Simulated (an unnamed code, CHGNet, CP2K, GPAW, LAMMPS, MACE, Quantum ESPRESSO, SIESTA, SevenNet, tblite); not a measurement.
# SIESTA on glassy 62SiO2-21B2O3-8Na2O-8MgO (mol %) (80 atoms): settings against a plane-wave reference

How do the settings of SIESTA change the result for glassy 62SiO2-21B2O3-8Na2O-8MgO (mol %) (80 atoms)? A plane-wave run serves as the yardstick.

Main program and level: SIESTA 5.4.2; the method is named at each step.

**1. Starting point**

The cell holds 80 atoms: 15 Si, 10 B, 4 Na, 2 Mg and 49 O. Its edges and angles: a = 9.864 Å, b = 9.864 Å, c = 9.864 Å, α = 90.0°, β = 90.0°, γ = 90.0°. 80 atoms (15 Si, 10 B, 4 Na, 2 Mg, 49 O) placed at random at 2.23 g/cm³, melted at 3000 K for 20 ps at fixed volume with the Buckingham and Coulomb pair potential of Guillot and Sator (Geochim. Cosmochim. Acta 71, 1249 (2007)) with the boron terms of Wang et al. (J. Non-Cryst. Solids 498, 294 (2018)). Quenched from 3000 K to 300 K at 50 K/ps and fixed volume, held 10 ps at zero pressure, then minimised at fixed cell.

The yardstick, on the same geometry:

- method: Kohn-Sham DFT, PBE, PAW, plane waves (unnamed code); cutoff 420 eV, Γ point, fermi-dirac smearing of 0.05 eV; PAW set soft_2
- r.m.s. force component: 0.8803 eV/Å
- longest force: 3.89 eV/Å
- pressure: 0.1522 GPa
- gap (highest filled to lowest empty level): 1.799 eV
- SCF cycles: 10
- time: 10 s on 4 threads of Arm Neoverse V2, shared host
- CPU time: 39 s

**2. PBE, DZP, shift 0.01 Ry, mesh 500 Ry**

Method: Kohn-Sham DFT, PBE, PseudoDojo 0.4.1 norm-conserving pseudopotentials (converted to PSML), numerical atomic orbitals (DZP), diagonalisation.

The .psml files are PseudoDojo norm-conserving potentials that we converted to this format, checked against plane waves on the same files for H, C, O, Si, Ge and Ca alone.

Contents of input.fdf:

```
SystemLabel cell
NumberOfAtoms 80
NumberOfSpecies 5
%block ChemicalSpeciesLabel
  1 14 Si
  2 5 B
  3 11 Na
  4 12 Mg
  5 8 O
%endblock ChemicalSpeciesLabel
LatticeConstant 1.0 Ang
%block LatticeVectors
  9.86421 0.00000 0.00000
  0.00000 9.86421 0.00000
  0.00000 0.00000 9.86421
%endblock LatticeVectors
PAO.BasisSize DZP
PAO.EnergyShift 0.01 Ry
XC.Functional GGA
XC.Authors PBE
MeshCutoff 500 Ry
%block kgrid_Monkhorst_Pack
  1 0 0 0.0
  0 1 0 0.0
  0 0 1 0.0
%endblock kgrid_Monkhorst_Pack
SolutionMethod diagon
OccupationFunction FD
ElectronicTemperature 580 K
SCF.Mixer.Method Pulay
SCF.Mixer.Weight 0.15
SCF.Mixer.History 8
SCF.Mix Hamiltonian
MaxSCFIterations 300
SCF.DM.Tolerance 1e-04
SCF.H.Tolerance 1.0e-3 eV
WriteForces T
Write.HirshfeldPop T
Write.VoronoiPop T
Write.DM F
Write.H F
XML.Write F
AtomicCoordinatesFormat Fractional
%block AtomicCoordinatesAndAtomicSpecies
  0.34378 0.03819 0.50832 1
  0.01744 0.04948 0.28871 1
  0.67708 0.32850 0.48430 1
  0.90288 0.65090 0.10724 1
  0.92557 0.44759 0.34335 1
  0.42980 0.53790 0.45150 1
  0.13729 0.57099 0.52649 1
  0.70200 0.04741 0.18205 1
  0.08236 0.14721 0.59032 1
  0.19358 0.55296 0.04996 1
  0.74969 0.87094 0.66826 1
  0.23030 0.69928 0.79496 1
  0.11626 0.28482 0.13218 1
  0.01629 0.91950 0.81418 1
  0.61359 0.59713 0.14222 1
  0.37227 0.69479 0.20192 2
  0.43818 0.96871 0.24639 2
  0.49329 0.73133 0.66218 2
  0.88874 0.35509 0.69216 2
  0.16692 0.83451 0.40646 2
  0.55245 0.32349 0.79632 2
  0.87239 0.92818 0.03006 2
  0.91542 0.35906 0.95598 2
  0.59373 0.10155 0.62334 2
  0.66290 0.32246 0.06475 2
  0.27928 0.35818 0.74326 3
  0.53155 0.02237 0.90344 3
  0.70903 0.57116 0.81459 3
  0.42857 0.27719 0.22775 3
  0.61020 0.80976 0.40157 4
  0.22408 0.89967 0.12794 4
  0.28308 0.49168 0.52012 5
  0.70265 0.02806 0.69195 5
  0.13174 0.63965 0.67592 5
  0.99643 0.27299 0.65182 5
  0.86096 0.04867 0.23764 5
  0.80986 0.35577 0.04931 5
  0.50783 0.44905 0.75221 5
  0.74881 0.63228 0.04983 5
  0.23872 0.68787 0.13492 5
  0.00464 0.48478 0.48453 5
  0.02712 0.11624 0.43842 5
  0.02838 0.35213 0.25560 5
  0.76805 0.36714 0.62034 5
  0.64902 0.65090 0.29299 5
  0.92865 0.81273 0.08872 5
  0.38554 0.58423 0.29873 5
  0.39637 0.00686 0.11176 5
  0.14335 0.82426 0.86248 5
  0.05848 0.02104 0.69369 5
  0.24026 0.90678 0.50350 5
  0.25145 0.57281 0.89802 5
  0.10057 0.90537 0.30364 5
  0.14890 0.69666 0.42157 5
  0.11879 0.12656 0.17924 5
  0.95872 0.00174 0.94617 5
[... 20 atom lines left out ...]
  0.88224 0.83570 0.76258 5
  0.73583 0.95950 0.04205 5
  0.48364 0.00636 0.58803 5
  0.59361 0.43448 0.13143 5
%endblock AtomicCoordinatesAndAtomicSpecies
```

Run with:

```console
$ OMP_NUM_THREADS=1 mpirun -np 2 siesta < input.fdf > output.txt
```

Log:

```text
Version         : 5.4.2
reinit: System Name:
reinit: System Label: cell
initatom: Reading input for the pseudopotentials and atomic orbitals ----------
Species number:   1 Atomic number:   14 Label: Si
Species number:   2 Atomic number:    5 Label: B
Species number:   3 Atomic number:   11 Label: Na
Species number:   4 Atomic number:   12 Label: Mg
Species number:   5 Atomic number:    8 Label: O
Ground state valence configuration (from tables):   3s02  3p02  3d00  4f00
Ground state valence configuration (from tables):   2s02  2p01  3d00  4f00
Ground state valence configuration (from tables):   3s01  3p00  3d00  4f00
Ground state valence configuration (from tables):   3s02  3p00  3d00  4f00
Ground state valence configuration (from tables):   2s02  2p04  3d00  4f00
---- Processing specs for species: Si
GGA--PBE XC_GGA_X_PBE--XC_GGA_C_PBE pb
---- Processing specs for species: B
GGA--PBE XC_GGA_X_PBE--XC_GGA_C_PBE pb
---- Processing specs for species: Na
GGA--PBE XC_GGA_X_PBE--XC_GGA_C_PBE pb
Semicore shell(s) with  8 electrons included in the valence for Na
---- Processing specs for species: Mg
GGA--PBE XC_GGA_X_PBE--XC_GGA_C_PBE pb
Semicore shell(s) with  8 electrons included in the valence for Mg
---- Processing specs for species: O
GGA--PBE XC_GGA_X_PBE--XC_GGA_C_PBE pb
Semicore shell(s): 2s 2p
Fallback to non-perturbative polarization scheme for Na
Please see the manual if this is not desired in principle
Semicore shell(s): 2s 2p
Fallback to non-perturbative polarization scheme for Mg
Please see the manual if this is not desired in principle
Si pseudopotential only contains V_ls up to l=2 -- lmxkb reset.
B pseudopotential only contains V_ls up to l=1 -- lmxkb reset.
Na pseudopotential only contains V_ls up to l=1 -- lmxkb reset.
Mg pseudopotential only contains V_ls up to l=1 -- lmxkb reset.
O pseudopotential only contains V_ls up to l=2 -- lmxkb reset.
Using PAO.SplitTailNorm
%block ChemicalSpeciesLabel
[... lines left out ...]
Total number of electrons:   440.000000
[... lines left out ...]
outcell: Cell angles (23,13,12) (deg):     90.0000     90.0000     90.0000
outcell: Cell volume (Ang**3)        :    959.8137
Gamma-point calculation with interaction between periodic images
Gamma-point calculation with interaction between periodic images
Some features might not work optimally:
Some features might not work optimally:
e.g. DM initialization from atomic data
e.g. DM initialization from atomic data
new_DM -- step:     1
Initializing Density Matrix...
Attempting to read DM from file... Failed...
DM filled with atomic data:
InitMesh: MESH = 144 x 144 x 144 = 2985984
InitMesh: Mesh cutoff (required, used) =   500.000   588.982 Ry
stepf: Fermi-Dirac step function
        iscf     Eharris(eV)        E_KS(eV)     FreeEng(eV)     dDmax    Ef(eV) dHmax(eV)
   scf:    1   -32679.889837   -32794.987035   -32794.987035  1.758782 -6.663363 12.708809
   scf:    2   -32845.557941   -32822.165526   -32822.165526  0.101843 -5.632430  7.812460
   scf:    3   -32844.968901   -32840.117250   -32840.117250  0.135246 -3.884943  2.349326
[...]
scf:   11   -32840.605004   -32840.605003   -32840.605004  0.000133 -3.892790  0.001515
   scf:   12   -32840.605004   -32840.605004   -32840.605005  0.000093 -3.892532  0.000364
SCF Convergence by DM+H criterion
max |DM_out - DM_in|         :     0.0000925391
max |H_out - H_in|      (eV) :     0.0003639030
SCF cycle converged after 12 iterations
Using DM_out to compute the final energy and forces
siesta: E_KS(eV) =           -32840.6050
siesta: E_KS - E_eggbox =    -32840.6050
siesta: Atomic forces (eV/Ang):
     1    0.456285   -0.933015   -1.335017
     2   -0.911852    0.787440    1.992229
     3    0.352885   -1.129666    1.066617
[...]
79   -0.687265   -0.844317    0.399843
    80   -0.562447   -1.336823    0.332375
----------------------------------------
   Tot    0.007722   -0.009039   -0.000374
----------------------------------------
   Max    3.395922
   Res    0.948692    sqrt( Sum f_i^2 / 3N )
----------------------------------------
   Max    3.395922    constrained
Stress tensor Voigt[x,y,z,yz,xz,xy] (kbar):        0.39      -15.06      -38.04       -3.81        7.23        0.88
(Free)E + p*V (eV/cell)   -32830.0811
Target enthalpy (eV/cell)   -32840.6050
siesta: Program's energy decomposition (eV):
siesta: Ebs     =     -7651.316993
siesta: Eions   =     46499.830269
siesta: Ena     =      6233.623817
siesta: Ekin    =     21231.412836
siesta: Enl     =     -5988.559377
siesta: DEna    =       -34.785831
siesta: DUscf   =        29.229704
siesta: Ex      =     -7288.066765
siesta: Ec      =      -523.629120
siesta: Exc     =     -7811.695885
siesta: Eharris =    -32840.605004
siesta: Etot    =    -32840.605004
siesta: FreeEng =    -32840.605005
siesta: Final energy (eV):
siesta:  Band Struct. =   -7651.316993
siesta:       Kinetic =   21231.412836
siesta:       Hartree =   12591.956965
siesta:         Exch. =   -7288.066765
siesta:         Corr. =    -523.629120
siesta:   Exch.-corr. =   -7811.695885
siesta:  Ion-electron =  -45127.099837
siesta:       Ion-ion =  -13725.179082
siesta:         Total =  -32840.605004
siesta:         Fermi =      -3.892532
siesta: Stress tensor (static) (eV/Ang**3):
siesta:     0.000245    0.000549    0.004511
siesta:     0.000549   -0.009397   -0.002375
siesta:     0.004511   -0.002375   -0.023742
siesta: Cell volume =        959.813664 Ang**3
siesta: Pressure (static):
siesta:                Solid            Molecule  Units
siesta:           0.00011942          0.00007824  Ry/Bohr**3
siesta:           0.01096458          0.00718370  eV/Ang**3
siesta:          17.56719135         11.50955980  kBar
    Orbital volume contribution        =          33.257578 eV
    (Free)E + p_basis*V_orbitals       =      -32807.347427 eV
    (Free)Eharris+ p_basis*V_orbitals  =      -32807.347427 eV
Hirshfeld Atomic Populations:
Atom #   charge [q] valence [e]  Species
     1     0.413252    3.586748  Si
     2     0.463012    3.536988  Si
     3     0.454929    3.545071  Si
[...]
16     0.148966    2.851034  B
    17     0.126024    2.873976  B
    18     0.265094    2.734906  B
[...]
26     0.276356    8.723644  Na
    27     0.271885    8.728115  Na
    28     0.231289    8.768711  Na
[...]
30     0.434501    9.565499  Mg
    31     0.520544    9.479456  Mg
    32    -0.209535    6.209535  O
    33    -0.233306    6.233306  O
    34    -0.213671    6.213671  O
[...]
--------------------
 Total     0.000005
Voronoi Atomic Populations:
Atom #   charge [q] valence [e]  Species
[...]
14     0.506182    3.493818  Si
    15     0.447946    3.552054  Si
[...]
24     0.217671    2.782329  B
    25     0.239898    2.760102  B
[...]
28     0.225039    8.774961  Na
    29     0.255690    8.744310  Na
    30     0.490564    9.509436  Mg
    31     0.559316    9.440684  Mg
[...]
79    -0.225206    6.225206  O
    80    -0.268674    6.268674  O
--------------------
 Total     0.000004
```

Banners, paths, timers and routine set-up lines are dropped from the logs unmarked, and long logs keep their key lines alone; longer cuts are marked.

Compared with the plane-wave run:

```
r.m.s. force component                           : 0.9487 eV/Å
r.m.s. difference of force components            : 167.2 meV/Å
longest difference of force vectors              : 560.8 meV/Å
force difference over r.m.s. force               : 19 %
slope of forces against the reference's          : 1.063
correlation of force components                  : 0.9861
gap (highest filled to lowest empty level) : 1.495 eV
gap difference                                   : -0.3038 eV
pressure                                         : 1.757 GPa
pressure difference                              : 1.605 GPa
```

Length of the force difference by element (eV/Å):

```tsv
element	atoms	mean	most
B	10	0.15	0.24
Mg	2	0.14	0.18
Na	4	0.055	0.058
O	49	0.33	0.56
Si	15	0.14	0.21
```

Levels nearest the highest filled one (eV from it): -2.03, -1.91, -1.86, -1.82, -1.58, -1.38, -1.36, -1.19, -0.96, -0.92, -0.69, 0.00, 1.50, 2.64, 3.19, 3.41, 3.61, 3.70, 3.75, 3.93, 4.06, 4.19, 4.40, 4.48.

The surroundings of B21, picked at random, nearest first, numbered as they follow in the input and with coordinates relative to it.

```tsv
atom	x	y	z	distance (Å)	bonds	Hirshfeld charge (e)	Fx	Fy	Fz (eV/Å)
B21	0.00	0.00	0.00	0.00	3	0.11	0.19	1.67	0.18
O38	-0.44	1.24	-0.44	1.38	3	-0.40	-0.07	-0.80	0.30
O57	0.54	-0.17	1.28	1.40	2	-0.21	-0.10	-1.19	0.25
O72	-0.13	-1.13	-0.82	1.40	3	-0.21	-0.90	-0.99	0.25
Na26	-2.69	0.34	-0.52	2.77	4	0.28	0.75	0.31	-0.17
O44	2.13	0.43	-1.74	2.78	2	-0.17	1.44	1.01	1.52
B24	0.41	-2.19	-1.71	2.81	4	0.15	0.42	1.43	0.79
B25	1.09	-0.01	2.65	2.86	4	0.17	0.60	1.37	-2.46
Na28	1.54	2.44	0.18	2.90	4	0.23	-0.41	-0.49	0.11
```

Forces lie 19 % from the reference's.

**3. PBE, SZP, shift 0.01 Ry, mesh 500 Ry**

Method: Kohn-Sham DFT, PBE, PseudoDojo 0.4.1 norm-conserving pseudopotentials (converted to PSML), numerical atomic orbitals (SZP), diagonalisation.

input.fdf, as its differences from that of step 2:

```diff
@@ -16,3 +16,3 @@
 %endblock LatticeVectors
-PAO.BasisSize DZP
+PAO.BasisSize SZP
 PAO.EnergyShift 0.01 Ry
```

Log:

```text
Version         : 5.4.2
reinit: System Name:
reinit: System Label: cell
initatom: Reading input for the pseudopotentials and atomic orbitals ----------
Species number:   1 Atomic number:   14 Label: Si
Species number:   2 Atomic number:    5 Label: B
Species number:   3 Atomic number:   11 Label: Na
Species number:   4 Atomic number:   12 Label: Mg
[... lines left out ...]
SCF Convergence by DM+H criterion
[... lines left out ...]
SCF cycle converged after 11 iterations
[... lines left out ...]
   Max    4.478765
[... lines left out ...]
   Max    4.478765    constrained
Stress tensor Voigt[x,y,z,yz,xz,xy] (kbar):      -68.25      -75.65     -100.95        0.17        5.19        5.97
[... lines left out ...]
siesta: FreeEng =    -32809.113553
[... lines left out ...]
siesta:         Fermi =      -3.889642
[... lines left out ...]
siesta:          81.61526450         75.48482296  kBar
[... lines left out ...]
    18     0.267381    2.732619  B
[...]
26     0.279402    8.720598  Na
    27     0.279618    8.720382  Na
    28     0.233229    8.766771  Na
[...]
30     0.449719    9.550281  Mg
    31     0.532260    9.467740  Mg
    32    -0.212144    6.212144  O
    33    -0.239616    6.239616  O
    34    -0.216629    6.216629  O
[...]
--------------------
 Total    -0.000000
Voronoi Atomic Populations:
Atom #   charge [q] valence [e]  Species
[...]
14     0.586338    3.413662  Si
    15     0.507907    3.492093  Si
[...]
24     0.277635    2.722365  B
    25     0.303281    2.696719  B
[...]
28     0.241046    8.758954  Na
    29     0.266761    8.733239  Na
    30     0.512116    9.487884  Mg
    31     0.582515    9.417485  Mg
[...]
79    -0.264686    6.264686  O
    80    -0.305581    6.305581  O
--------------------
 Total    -0.000000
```

Compared with the plane-wave run:

- r.m.s. force component: 1.147 eV/Å
- r.m.s. difference of force components: 489.8 meV/Å
- longest difference of force vectors: 1632 meV/Å
- force difference over r.m.s. force: 55.64 %
- slope of forces against the reference's: 1.194
- correlation of force components: 0.9163
- gap (highest filled to lowest empty level): 1.36 eV
- gap difference: -0.4391 eV
- pressure: 8.162 GPa
- pressure difference: 8.009 GPa

This is a coarse setting, run to see what it loses.

Against the first run (19 %), the force difference from the reference is 56 %, with 714 basis functions against 1016: the smaller basis costs accuracy.

(Continued in part 2 of 2.)

[Also dropped from logs without a mark: logging warnings of Python, and SIESTA's first energy breakdown and zero terms.]

[Logs are printed without paths, hosts, clocks, repeated set-up lines and the standing remarks that a program may print on its own settings, such as how far it seeks lower states.]

[Hosts, paths, dates, database ids (printed as entryN), source tags and the programs' standing remarks are cut or masked in the printed files.]

[This study's Quantum ESPRESSO runs used version 7.5.]
